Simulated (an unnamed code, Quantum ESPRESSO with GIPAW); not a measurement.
# Solid-state NMR of K3SbS4 by GIPAW, part 2 of 2

The task is to compute the NMR parameters of K3SbS4 site by site.

Quantum ESPRESSO with GIPAW; PBEsol.

So far. Step 2 (Self-consistent run): It converged in 12 cycles to an estimated accuracy of 3e-11 Ry, on 20 irreducible k-points.

## (3) GIPAW: job nmr (continued)

Level of this step: DFT, PBEsol, plane-wave PAW (pslibrary 1.0.0 recipes), scalar-relativistic, GIPAW shieldings (Quantum ESPRESSO with GIPAW).

The f-sum rule is met to 0.0029 of 61.3 (0.005 %). Converged shieldings require that this miss be small, but a small miss does not prove them. This build smooths some augmentation functions of the files as it reads them, which, it says, moves results; by how much was not measured here.

From the symmetric part of each tensor, with principal values σ11 ≤ σ22 ≤ σ33: σ_iso is their mean, the span is σ33 − σ11 and the skew 3(σ_iso − σ22)/span. (gipaw.x prints an anisotropy in another convention.)

| site | atom no. | atoms in cell | σ_iso (ppm) | span (ppm) | skew |
| --- | --- | --- | --- | --- | --- |
| Sb | 1 | 1 | 1673 | 0 | - |
| K | 2 | 3 | 1133.9 | 54.2 | 1.00 |
| S | 5 | 4 | 221.4 | 445.2 | 1.00 |

The macroscopic shape term is switched off. For a spherical sample the valence susceptibility of this run would add about 8 ppm to every site, a rough estimate, since the susceptibility converges slowly and lacks part of the PAW terms. Differences within the crystal don't depend on it, but shieldings of different compounds can't be compared to better than a few ppm without it.

Sb sits on cubic site symmetry, where the tensor must be isotropic. An axis of order three or more runs through K and S, so two principal values coincide and the skew is ±1. In this run the largest span is that of S (site symmetry 3m), with principal values 73.0, 73.0 and 518.2 ppm.

## (4) Field gradients

39K and 33S have a quadrupole moment, which couples to the field gradient and broadens the lines. The gradient is a property of the ground-state density and needs no response; it is taken from a second code that counts the whole PAW charge. C_Q = eQV_zz/h, with Q = 0.0603 barn for 39K, -0.0694 barn for 33S.

This step: DFT, PBEsol, plane-wave PAW, default files (PAW set soft_2), scalar-relativistic, field gradients (unnamed code), on the same atoms.

File input.yaml:

```yaml
crystal:
  lattice:
    - [-3.8779684723, 3.8779684723, 3.8779684723]
    - [3.8779684723, -3.8779684723, 3.8779684723]
    - [3.8779684723, 3.8779684723, -3.8779684723]
  atoms:
    - { symbol: Sb, position: [0.0, 0.0, 0.0] }
    - { symbol: K, position: [0.5, 0.5, 0.0] }
    - { symbol: K, position: [0.0, 0.5, 0.5] }
    - { symbol: K, position: [0.5, 0.0, 0.5] }
    - { symbol: S, position: [0.0, 0.0, 0.3519972197] }
    - { symbol: S, position: [0.3519972197, 0.0, 0.0] }
    - { symbol: S, position: [0.0, 0.3519972197, 0.0] }
    - { symbol: S, position: [0.6480027803, 0.6480027803, 0.6480027803] }
kpoints:
  mp_grid: { grid: [7, 7, 7] }
scf:
  occupations: { method: fixed }
hamiltonian:
  xc: pbesol
output:
  forces: false
  stress: false
  efg: { quadrupole_moments_barn: { Sb: -0.543, K: 0.0603, S: -0.0694 } }
```

Started as:

```bash
dft run input.yaml --threads 4 --pin off --max-ram 8192MiB --backend cpu --events-out ev --progress --plain --runs-dir out
```

The log of the run:

```text
[... set-up, SCF cycles and energies left out ...]
--- PAW observables at the nuclei: V_zz in 10²¹ V/m², potentials from the cell's mean, atoms counted from 1 ---
  atom   1  Sb V_zz =    -0.000000   η = 0.0000   by run symmetry: forbidden   C_q = +0.0000 MHz
  atom   2  K  V_zz =    -2.477972   η = 0.0000   by run symmetry: allowed   C_q = -3.6130 MHz
  atom   3  K  V_zz =    -2.477972   η = 0.0000   by run symmetry: allowed   C_q = -3.6130 MHz
  atom   4  K  V_zz =    -2.477972   η = 0.0000   by run symmetry: allowed   C_q = -3.6130 MHz
  atom   5  S  V_zz =   +20.025926   η = 0.0000   by run symmetry: allowed   C_q = -33.6052 MHz
  atom   6  S  V_zz =   +20.025926   η = 0.0000   by run symmetry: allowed   C_q = -33.6052 MHz
  atom   7  S  V_zz =   +20.025926   η = 0.0000   by run symmetry: allowed   C_q = -33.6052 MHz
  atom   8  S  V_zz =   +20.025926   η = 0.0000   by run symmetry: allowed   C_q = -33.6052 MHz
[the lines on potentials at the nuclei are left out]
```

The job ended after 5.8 s (4 threads of Arm Neoverse N1, shared host; peak memory 0.64 GiB).

gipaw.x (job efg) gives them too; on PAW files it lacks the augmentation charge of neighbouring atoms. V_zz in 10²¹ V/m²:

| site | unnamed code | gipaw.x | η_Q, first | η_Q, second |
| --- | --- | --- | --- | --- |
| K | -2.478 | -2.522 | 0.00 | 0.00 |
| S | 20.026 | 19.738 | 0.00 | 0.00 |

Gradients over 0.05 agree within 2 %.

The coupling of 33S on S (spin 3/2, C_Q -33.61 MHz) is strong: ν_Q = 3C_Q/[2I(2I−1)] reaches 55 % of the Zeeman splitting at 9.4 T. Second-order theory fails there; such lines are recorded static at high field, or by NQR.

## (5) From shieldings to shifts

Covalently bonded atoms count as neighbours within 1.18 times the sum of their radii. Otherwise a cation's neighbours lie within 1.2 times its shortest bond (1.3 for large cations, each anion's radius taken off where they differ), and an anion's are the cations that count it.

| site | atom no. | atoms in cell | surroundings | bonds (Å) | σ_iso (ppm) | C_Q (MHz) | η_Q |
| --- | --- | --- | --- | --- | --- | --- | --- |
| Sb | 1 | 1 | SbS4 | 2.364 | 1673 | 0.00 | 0.00 |
| K | 2 | 3 | KS8 | 3.17 to 3.81 | 1133.9 | -3.61 | 0.00 |
| S | 5 | 4 | bound to SbK6 | 2.36 to 3.81 | 221.4 | -33.6 | 0.00 |

Simulated spectrum: 39K static powder, 14.1 T (28.0 MHz), central transition to second order, lines broadened by 44 ppm; the axis counts ppm from the isotropic position of K, as −Δσ; rigid lattice, with dipolar and J couplings and satellite transitions left out.

offset (ppm), intensity and a bar:
```
     1059       0.00 
      974       0.00 
      890       0.01 
      806       0.42 #############
      780       0.71 #####################
      728       0.41 ############
      644       0.27 ########
      559       0.22 #######
      482       0.19 ######
      397       0.17 #####
      313       0.16 #####
      235       0.15 #####
      151       0.14 ####
       67       0.14 ####
      -17       0.14 ####
      -95       0.18 #####
     -180       0.18 #####
     -264       0.18 #####
     -342       0.18 #####
     -426       0.18 #####
     -510       0.19 ######
     -588       0.19 ######
     -672       0.20 ######
     -757       0.21 ######
     -841       0.22 ######
     -919       0.23 #######
    -1003       0.25 #######
    -1087       0.28 ########
    -1165       0.32 #########
    -1249       0.39 ############
    -1333       0.61 ##################
    -1379       1.00 ##############################
    -1411       0.43 #############
    -1496       0.01 
    -1580       0.00 
    -1658       0.00
```

Most prominent maxima (ppm: height): 780: 0.71, -1379: 1.00.

## (6) Results

```json
{"39K shielding without shape term": "1133.9 ppm", "39K size of C_Q": "3.61 MHz", "33S shielding without shape term": "221.4 ppm", "33S size of C_Q": "33.61 MHz", "121Sb shielding without shape term": "1673 ppm"}
```

**Reading.** 39K has one site (KS8), with isotropic shielding 1133.9 ppm (shape term left out) and C_Q -3.61 MHz. A shift needs a reference, δ = σ_ref − σ, fixed on measured compounds; for 39K of this kind at this level too few were at hand, or they scattered too widely about a line, so none is given. No sound run at another cutoff or mesh is at hand, so convergence rests on the f-sum rule and on experience with these files. Spin-orbit coupling is missing, which matters for Sb and for the light atoms bound to such centres. The scalar-relativistic files are used with non-relativistic response operators, which weighs most on the heavy atoms' own shieldings. This build of gipaw.x prints that it is not audited and that its numbers are no references by themselves. It also reports spline_ps as false although the input sets it; why was not traced. Without spin-orbit coupling, gradients at and beside the heavy atoms are unsure.

[Banner, clock, file and message-heading lines were taken out of the pw.x and gipaw.x logs.]

[Logs are printed without paths, hosts, clocks, repeated set-up lines and the standing remarks that a program may print on its own settings, such as how far it seeks lower states.]

[Hosts, paths, dates, database ids (printed as entryN), source tags and the programs' standing remarks are cut or masked in the printed files.]

[Where no reference line passes its bar on scatter, no shift is given, so a measured shift of this compound may stand uncompared.]

[This study's Quantum ESPRESSO runs used a patched development version (8.0dev).]
